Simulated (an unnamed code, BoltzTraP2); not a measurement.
## YbI2: band edges, effective masses and transport

Wanted: the gap, valleys, effective masses and constant-relaxation-time transport of YbI2.

Main program and level: unnamed code; DFT PBEsol, scalar-relativistic, plane waves, PAW.

Report form: the programs' logs are mostly left out.

## (1) Set-up

The structure is trigonal, space group P-3m1 (No. 164). Conventional cell: a = 4.496 Å, b = 4.496 Å, c = 7.697 Å, α = 90.00°, β = 90.00°, γ = 120.00°. Nearest to Yb lie 6 I at 3.15 Å. Nearest to I lie 3 Yb at 3.15 Å. Farther neighbours and most contacts between anions are not listed.

## (2) A first look on a coarse mesh

A cheap first run: it tells metal from semiconductor and sets the mesh and the occupations of what follows.

The input, input.yaml:

```yaml
crystal:
  lattice:
    - [4.495698, 0.0, 0.0]
    - [-2.247849, 3.893389, 0.0]
    - [0.0, 0.0, 7.697032]
  atoms:
    - { symbol: Yb, position: [0.0, 0.0, 0.0] }
    - { symbol: I, position: [0.333333, 0.666667, 0.769119] }
    - { symbol: I, position: [0.666667, 0.333333, 0.230881] }
kpoints:
  mp_grid: { grid: [6, 6, 4] }
hamiltonian:
  xc: pbesol
scf:
  occupations: { method: gaussian, width: 0.1 }
output:
  forces: true
  stress: true
  eigenvalues: true
```

On the command line:

```console
dft run input.yaml --threads 2 --pin off --max-ram 5120MiB --backend cpu --events-out ev --progress --plain --runs-dir out
```

The job ended after 2 s (2 threads of Intel Xeon 6975P-C (Granite Rapids), shared host; peak memory 0.49 GiB).

Numbers from this step:

- free energy: -28545.5412 eV
- pressure: -1.256 GPa
- energy per atom: -9515.1804 eV
- volume per atom: 44.91 Å³
- VBM k: 0, 0, 0
- CBM k: 0, -0.5, 0
- gap on the ground-state mesh: 0.8659 eV
- direct gap on the ground-state mesh: 0.8985 eV

Force by atom:

| atom | x (eV/Å) | y (eV/Å) | z (eV/Å) | size |
| --- | --- | --- | --- | --- |
| Yb1 | 0.000 | 0.000 | 0.000 | 0.000 |
| I2 | 0.000 | 0.000 | 0.189 | 0.189 |
| I3 | 0.000 | 0.000 | -0.189 | 0.189 |

The cell starts stretched (-1.3 GPa), and the mesh shows a gap of 0.87 eV.

## (3) Relaxing the structure

Band edges move by tens of meV for each per cent of volume, so cell and ions are relaxed before anything is read from the bands.

input.yaml, the sections that differ from step 2:

```yaml
kpoints:
  mp_grid: { grid: [9, 9, 4] }
scf:
  occupations: { method: gaussian, width: 0.02 }
relax:
  adjacent_minimum: "off"
  f_tol: 0.005
  max_steps: 80
  cell: { stress_tol: 0.05 }
# crystal, hamiltonian, output: as in step 2
```

It took 27 s on 2 threads; peak memory 0.57 GiB.

Relaxation path:

| step | energy less that of the first step (eV) | largest force component (eV/Å) | pressure (GPa) | volume (Å³) |
| --- | --- | --- | --- | --- |
| 1 | 0.0000 | 0.1900 | -1.26 | 134.73 |
| 2 | -0.0321 | 0.0079 | -0.38 | 129.49 |
| 3 | -0.0416 | 0.0024 | 0.02 | 123.02 |
| 4 | -0.0429 | 0.0075 | -0.02 | 122.99 |
| 5 | -0.0491 | 0.0230 | -0.07 | 119.33 |
| 6 | -0.0503 | 0.0092 | -0.01 | 116.99 |
| 7 | -0.0506 | 0.0005 | 0.00 | 117.05 |
| 8* | -0.0478 | 0.0004 | -0.02 | 117.05 |

Relaxation steps marked * repeat the geometry before them on a plane-wave basis chosen anew for their cell, so energy and pressure can jump there.

Forces are held to the 12 operations that the run works with; a distortion that breaks them can't arise in this run.

| conventional cell, symmetrised | before | after | change |
| --- | --- | --- | --- |
| a (Å) | 4.496 | 4.360 | -3.0 % |
| b (Å) | 4.496 | 4.360 | -3.0 % |
| c (Å) | 7.697 | 7.111 | -7.6 % |
| volume (Å³/atom) | 44.91 | 39.02 | -13.1 % |

The atoms that moved most (Å, as changes of fractional coordinates times the final cell):

| atom | dx | dy | dz | length |
| --- | --- | --- | --- | --- |
| I3 | 0.000 | 0.000 | 0.140 | 0.140 |
| I2 | 0.000 | 0.000 | -0.140 | 0.140 |

The relaxed structure:

```xyz
3
Lattice="4.3595 0.0000 0.0000 -2.1798 3.7755 0.0000 0.0000 0.0000 7.1115" Properties=species:S:1:pos:R:3 pbc="T T T"
Yb    0.0000    0.0000    0.0000
I     0.0000    2.5170    5.3293
I     2.1798    1.2585    1.7822
```

Numbers from this step:

* free energy: -28545.5897 eV
* pressure: -0.01984 GPa
* energy per atom: -9515.1966 eV
* volume per atom: 39.02 Å³
* CBM k: 0, 0.4444, 0
* gap on the ground-state mesh: 0.7061 eV
* direct gap on the ground-state mesh: 0.7503 eV

The relaxation ends with a largest force component of 3.7e-4 eV/Å and a pressure of -0.02 GPa.

## (4) Relaxing the structure

This relaxation starts from the cell in which the run before ended, with a plane-wave basis chosen for that cell.

input.yaml, the sections that differ from step 3:

```yaml
crystal:
  lattice:
    - [4.3595227226, 0.0, 0.0]
    - [-2.1797613613, 3.7754574261, 0.0]
    - [0.0, 0.0, 7.1114929064]
  atoms:
    - { symbol: Yb, position: [0.0, 0.0, 0.0] }
    - { symbol: I, position: [0.3333333333, 0.6666666667, 0.74939678] }
    - { symbol: I, position: [0.6666666667, 0.3333333333, 0.25060322] }
output:
  forces: true
  stress: true
  eigenvalues: true
  write_density: true
  write_potential: true
  elf: true
  volumetric_format: npy
# kpoints, hamiltonian, scf, relax: as in step 3
```

Wall time 6.4 s (2 threads); peak memory 0.55 GiB.

Little changed from the start: no atom moved by 0.005 Å and no cell edge by 0.1 %.

## (5) Tighter thresholds

The runs that follow take small differences, which need a base closer to rest than an ordinary relaxation gives.

Changes to input.yaml since step 4:

```diff
@@ -14,3 +14,3 @@
 scf:
-  occupations: { method: gaussian, width: 0.02 }
+  occupations: { method: fixed }
 output:
@@ -25,4 +25,4 @@
   adjacent_minimum: "off"
-  f_tol: 0.005
-  max_steps: 80
-  cell: { stress_tol: 0.05 }
+  f_tol: 0.001
+  max_steps: 60
+  cell: { stress_tol: 0.01 }
```

Elapsed: 14 s, on 2 threads; peak memory 0.54 GiB.

Little changed from the start: no atom moved by 0.005 Å and no cell edge by 0.1 %.

This step gave:

* pressure: -4.64e-4 GPa
* volume per atom: 38.94 Å³
* gap on the ground-state mesh: 0.7029 eV
* direct gap on the ground-state mesh: 0.7473 eV

Electrostatic potential energy in the ac plane at fractional y = 0.333, with atoms of I within 0.2 Å of it. With pseudopotentials it is smooth inside the atoms' cores, unlike the true potential.

Values in eV, 22 rows by 14 columns, each cell a mean:
```
  6   5   4   4   6   8   9  10  10  11  11  10   9   8
  7   6   5   6   7   8   9  10  11  11  11  10  10   9
  8   7   6   6   7   9  10  11  11  11  11  11  10   9
  8   7   6   6   7   9  10  11  11  11  11  11  10  10
  8   6   5   5   7   9  10  11  11  12  12  11  11  10
  8   6   5   5   7   9  11  11  12  12  12  11  11  10
  9   7   6   7   8  10  11  12  12  12  12  12  11  10
 10   9   9   9  10  11  11  12  12  12  12  12  11  11
 11  11  10  11  11  11  12  12  12  12  12  12  12  12
 12  11  11  11  12  12  12  12  12  12  12  12  12  12
 12  12  12  12  12  12  12  12  11  11  11  12  12  12
 12  12  12  12  12  12  11  10  10   9   9  10  11  11
 12  12  12  12  12  11  10   7   4   2   3   6   9  11
 11  12  12  12  11  10   6  -2  -8 -10  -9  -5   4   9
 10  11  12  11  10   7  -1 -11  -7   0  -5 -11  -5   6
  9  11  11  11  10   5  -6  -9   6  12   9  -6  -9   3
  9  10  11  10   9   5  -7  -8   8  12  10  -4  -9   2
  9   9  10  10   9   6  -3 -11  -3   6   0 -10  -7   4
  8   8   8   8   8   7   3  -7 -11 -10 -11  -9   0   6
  7   7   6   6   7   8   7   4   0  -3  -2   3   7   8
  6   5   4   5   6   8   8   8   8   7   7   8   8   8
  6   4   3   4   5   7   9  10  10  10  10  10   9   8
```
Columns run along a (4.4 Å; values clipped at the 3rd and 97th percentile), rows up along c (7.1 Å). Atoms in or near the plane, at fractional coordinates: I at (0.67, 0.25).

ELF in the ac plane at fractional y = 0.333, with atoms of I within 0.2 Å of it. It is the smooth field of the valence electrons, not physical close to the nuclei.

Ten even steps from '0' (0.01) to '9' (0.77), each cell a mean:
```
00100001111100
11111110000001
44544320000013
78888641000035
99999741000136
99999741000037
99999741000036
89998530000014
57775310000002
13432000000000
00000001343200
00000147999852
20001589999996
51004899888999
72016998656799
83026986333689
83026986342589
72015997534689
41003898767898
10001489888985
00000147888752
00100013565420
```
Columns run along a (4.4 Å), rows up along c (7.1 Å). Atoms in or near the plane, at fractional coordinates: I at (0.67, 0.25).

Valence density in the ac plane at fractional y = 0.333, with atoms of I within 0.2 Å of it. It is the smooth field of the valence electrons, not physical close to the nuclei.

Values in e/Å³, 22 rows by 14 columns, each cell a mean:
```
 0  0  0  0  0  0  0  0  0  0  0  0  0  0
 0  0  0  0  0  0  0  0  0  0  0  0  0  0
 0  0  0  0  0  0  0  0  0  0  0  0  0  0
 0  0  0  0  0  0  0  0  0  0  0  0  0  0
 0  0  0  0  0  0  0  0  0  0  0  0  0  0
 0  0  0  0  0  0  0  0  0  0  0  0  0  0
 0  0  0  0  0  0  0  0  0  0  0  0  0  0
 0  0  0  0  0  0  0  0  0  0  0  0  0  0
 0  0  0  0  0  0  0  0  0  0  0  0  0  0
 0  0  0  0  0  0  0  0  0  0  0  0  0  0
 0  0  0  0  0  0  0  0  0  0  0  0  0  0
 0  0  0  0  0  0  0  0  0  0  0  0  0  0
 0  0  0  0  0  0  0  0  0  0  0  0  0  0
 0  0  0  0  0  0  0  1  1  1  1  1  0  0
 0  0  0  0  0  0  0  1  3  6  4  2  1  0
 0  0  0  0  0  0  1  3  9 15 11  4  1  0
 0  0  0  0  0  0  1  3 11 17 13  5  1  0
 0  0  0  0  0  0  1  2  5  9  6  2  1  0
 0  0  0  0  0  0  0  1  1  2  1  1  0  0
 0  0  0  0  0  0  0  0  0  1  1  0  0  0
 0  0  0  0  0  0  0  0  0  0  0  0  0  0
 0  0  0  0  0  0  0  0  0  0  0  0  0  0
```
Columns run along a (4.4 Å), rows up along c (7.1 Å). Atoms in or near the plane, at fractional coordinates: I at (0.67, 0.25).

## (6) Band mesh and path

Transport needs the bands over the whole zone. They are solved at fixed density on 18×18×8 points, with empty bands.

The input, input.yaml:

```yaml
crystal:
  lattice:
    - [4.3564702381, 0.0, 0.0]
    - [-2.178235119, 3.772813897, 0.0]
    - [0.0, 0.0, 7.1081532266]
  atoms:
    - { symbol: Yb, position: [0.0, 0.0, 0.0] }
    - { symbol: I, position: [0.3333333333, 0.6666666667, 0.7490959468] }
    - { symbol: I, position: [0.6666666667, 0.3333333333, 0.2509040532] }
kpoints:
  mp_grid: { grid: [9, 9, 4] }
  band_path:
    path:
      - [[0.0, 0.0, 0.0], [0.5, 0.0, 0.0], [0.33333333, 0.33333333, 0.0], [0.0, 0.0, 0.0], [0.0, 0.0, 0.5], [0.5, 0.0, 0.5], [0.33333333, 0.33333333, 0.5], [0.0, 0.0, 0.5]]
      - [[0.5, 0.0, 0.5], [0.5, 0.0, 0.0]]
      - [[0.33333333, 0.33333333, 0.5], [0.33333333, 0.33333333, 0.0]]
    npoints: 8
hamiltonian:
  xc: pbesol
scf:
  occupations: { method: gaussian, width: 0.01 }
  n_extra_bands: 9
output:
  eigenvalues: true
  boltztrap: { nscf_kmesh: [18, 18, 8] }
checkpoint:
  read: start.run
  write: ck
  compress: false
  write_wavefunctions: false
  write_every: 100000
```

Elapsed: 12 s, on 2 threads; peak memory 0.79 GiB; 24 s of CPU time.

This step gave:

```
gap on the ground-state mesh        : 0.7026 eV
direct gap on the ground-state mesh : 0.7470 eV
```

The electronic bands at the labelled points (eV, zero at the Fermi level of the run; v1 is the highest filled band, c1 the lowest empty one):

| point | v4 | v3 | v2 | v1 | c1 | c2 | c3 | c4 |
| --- | --- | --- | --- | --- | --- | --- | --- | --- |
| Γ | -0.43 | -0.36 | -0.35 | -0.35 | 0.94 | 1.71 | 1.78 | 1.78 |
| halfway | -0.45 | -0.44 | -0.41 | -0.39 | 0.89 | 1.99 | 2.57 | 2.91 |
| M | -0.45 | -0.45 | -0.43 | -0.40 | 0.32 | 2.37 | 2.87 | 3.71 |
| halfway | -0.46 | -0.45 | -0.44 | -0.43 | 1.06 | 2.26 | 2.76 | 3.56 |
| K | -0.46 | -0.44 | -0.44 | -0.44 | 1.72 | 2.42 | 2.42 | 3.39 |
| halfway | -0.45 | -0.44 | -0.43 | -0.42 | 1.50 | 1.54 | 2.48 | 3.28 |
| Γ | -0.43 | -0.36 | -0.35 | -0.35 | 0.94 | 1.71 | 1.78 | 1.78 |
| halfway | -0.43 | -0.38 | -0.36 | -0.36 | 1.25 | 1.75 | 1.75 | 1.98 |
| A | -0.43 | -0.39 | -0.36 | -0.36 | 1.30 | 1.71 | 1.71 | 2.47 |
| halfway | -0.45 | -0.44 | -0.42 | -0.39 | 0.90 | 2.31 | 2.62 | 2.73 |
| L | -0.45 | -0.45 | -0.42 | -0.39 | 0.45 | 2.03 | 2.35 | 3.62 |
| halfway | -0.46 | -0.45 | -0.44 | -0.43 | 1.02 | 2.49 | 2.63 | 3.21 |
| H | -0.47 | -0.45 | -0.45 | -0.44 | 2.04 | 2.04 | 2.31 | 3.88 |
| halfway | -0.45 | -0.43 | -0.43 | -0.43 | 1.32 | 1.72 | 2.65 | 2.99 |
| A | -0.43 | -0.39 | -0.36 | -0.36 | 1.30 | 1.71 | 1.71 | 2.47 |
| jump to L | -0.45 | -0.45 | -0.42 | -0.39 | 0.45 | 2.03 | 2.35 | 3.62 |
| halfway | -0.45 | -0.45 | -0.43 | -0.39 | 0.38 | 1.99 | 2.99 | 3.67 |
| M | -0.45 | -0.45 | -0.43 | -0.40 | 0.32 | 2.37 | 2.87 | 3.71 |
| jump to H | -0.47 | -0.45 | -0.45 | -0.44 | 2.04 | 2.04 | 2.31 | 3.88 |
| halfway | -0.46 | -0.45 | -0.45 | -0.44 | 1.99 | 2.22 | 2.22 | 3.55 |
| K | -0.46 | -0.44 | -0.44 | -0.44 | 1.72 | 2.42 | 2.42 | 3.39 |

On this path the gap is indirect, 0.67 eV, with the valence top at Γ and the conduction bottom at M. The least direct gap is 0.72 eV.

## (7) Effective masses

The curvature is taken from levels at small steps around each extremum, in 13 directions and at two step lengths.

input.yaml, the sections that differ from step 6:

```yaml
kpoints:
  mp_grid: { grid: [9, 9, 4] }
output:
  eigenvalues: true
  eigenstates:
    kpoints:
      - [0.0, -0.5, 0.0]
      - [0.00554683, -0.502773415, 0.0]
      - [0.0, -0.495196304, 0.0]
      - [0.0, -0.5, 0.009050382]
      - [0.003922201, -0.498564375, 0.0]
      - [0.003922201, -0.505357827, 0.0]
      - [0.003922201, -0.501961101, 0.006399586]
      - [0.003922201, -0.501961101, -0.006399586]
      [... 204 more points cut here ...]
# crystal, hamiltonian, scf, checkpoint: as in step 6
```

The job ended after 9.9 s (2 threads; peak memory 0.71 GiB).

This step gave:

| Property | Result |
| --- | --- |
| gap | 0.6712 eV |
| least direct gap at the extrema | 0.7154 eV |

Principal masses from central differences at 0.008 and 0.03 1/Å; none where several bands meet, where no mass tensor could be fitted or where the gap at the point is too small for a parabola. Band extrema:

| band | point | k1 | k2 | k3 | valleys in the zone | degeneracy | E - E_VBM (eV) | direct gap there (eV) | m1 (m_e) | m2 (m_e) | m3 (m_e) | DOS mass of one valley (m_e) | conductivity mass (m_e) | non-parabolicity (1/eV) |
| --- | --- | --- | --- | --- | --- | --- | --- | --- | --- | --- | --- | --- | --- | --- |
| conduction | M | 0 | -0.5 | 0 | 3 | 1 | 0.6712 | 0.7154 | 0.223 | 1.01 | 2.74 | 0.85 | 0.513 | - |
| conduction | Γ | 0 | 0 | 0 | 1 | 1 | 1.289 | 1.289 | 0.224 | 0.224 | 0.299 | 0.247 | 0.245 | - |
| valence | Γ | 0 | 0 | 0 | 1 | 2 | 0 | 1.289 | - | - | - | - | - | - |
| valence | L | 0 | -0.5 | -0.5 | 3 | 1 | -0.0371 | 0.8372 | - | - | - | - | - | - |

Cartesian directions of the cell. Directional masses, by row:

| band | point | branch from the edge | offset from the edge (eV) | m along 100 (m_e) | m along 010 (m_e) | m along 001 (m_e) | m along 110 (m_e) | m along 101 (m_e) | m along 011 (m_e) | m along 111 (m_e) |
| --- | --- | --- | --- | --- | --- | --- | --- | --- | --- | --- |
| conduction | M | 1 | 0 | 0.223 | 1.03 | 2.58 | 0.366 | 0.41 | 1.25 | 0.492 |
| conduction | Γ | 1 | 0 | 0.224 | 0.224 | 0.299 | 0.224 | 0.256 | 0.256 | 0.245 |
| valence | Γ | 1 | 0 | 6.27 | 6.22 | 30.6 | 6.24 | 10.8 | 8.15 | 10 |
| valence | Γ | 2 | 0 | 2.19 | 2.19 | 30.6 | 2.19 | 4.06 | 4.57 | 3.04 |
| valence | Γ | 3 | 0.0073 | 6.52 | 6.5 | 4.02 | 6.51 | 4.89 | 4.94 | 5.25 |
| valence | L | 1 | 0 | 1.84 | - | 43.4 | 3.56 | 3.5 | 36.2 | 4.95 |
| valence | L | 2 | 0.034 | 20.2 | 16.7 | 41.3 | 18.1 | 27 | 16.6 | 17.5 |
| valence | L | 3 | 0.0573 | - | - | - | - | - | - | - |

Band alignment, in eV, zero at the valence-band maximum:

|  | energy (eV) |
| --- | --- |
| conduction M | 0.67 |
| conduction Γ | 1.29 |
| valence Γ | 0.00 |
| valence Γ | 0.00 |
| valence Γ | -0.01 |
| valence L | -0.04 |
| valence L | -0.07 |
| valence L | -0.09 |

The refined gap is 0.671 eV, 32 meV under the value on the ground-state mesh, which misses an extremum. Spin–orbit coupling is left out, and with these heavy atoms it can move the edges and change the masses.

[end of part 1 of 2]

[Launcher and loader lines and one remark on files are left out of these logs.]

[Logs are printed without paths, hosts, clocks, repeated set-up lines and the standing remarks that a program may print on its own settings, such as how far it seeks lower states.]

[Hosts, paths, dates, database ids (printed as entryN), source tags and the programs' standing remarks are cut or masked in the printed files.]
